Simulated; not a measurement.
# T-HfS2: band edges from 2 to 3 sheets (PBE)

How do the band edges of T-HfS2 move as sheets are stacked?

All values are computed: unnamed code, PBE, plane waves, scalar-relativistic unless marked; slabs or sheets with vacuum, the vacuum level from the planar mean of the electrostatic potential.

```
            sheets  ionisation potential (eV)  affinity (eV)  gap (eV)        gap on the path
                 2                       6.33           5.18      1.15  indirect, from Γ to M
                 3                       6.37           5.16      1.21  indirect, from Γ to M
crystal, unrelaxed                          -              -      1.19                      -
```

From 2 to 3 sheets the gap goes from 1.15 to 1.21 eV: the valence top moves down by 0.04 eV and the conduction bottom up by 0.02 eV. So the edges barely feel the neighbouring sheet. The in-plane lattices differ by 0.6 %, which moves the edges too.

Kohn–Sham gaps are too small, and the added screening by further sheets, which shifts true quasiparticle edges, is missing.

Measured cost of this study's runs, whether or not they are used above (HfS2, cutoff 420 eV), on shared hosts:

| run | level | atoms | k-mesh | dense mesh | hardware | wall time |
| --- | --- | --- | --- | --- | --- | --- |
| SCF, fields at the nuclei and DOS | PBE | 3 | 12×12×6 | 12×12×8 | 4 threads of Arm Neoverse V1 | 7.3 s |
| cell relaxation | PBE+D3(BJ) | 6 | 6×6×1 | – | 4 threads of Arm Neoverse V1 | 11 s |
| SCF, states at listed k-points, fields at the nuclei and DOS | PBE | 6 | 12×12×1 | – | 4 threads of Arm Neoverse V1 | 12 s |
| relaxation of atoms | PBE+D3(BJ) | 9 | 6×6×1 | – | 8 threads of Arm Neoverse V2 | 4.9 s |
| SCF, states at listed k-points and DOS | PBE | 9 | 12×12×1 | – | 8 threads of Arm Neoverse V2 | 10 s |

[Logs are printed without paths, hosts, clocks, repeated set-up lines and the standing remarks that a program may print on its own settings, such as how far it seeks lower states.]
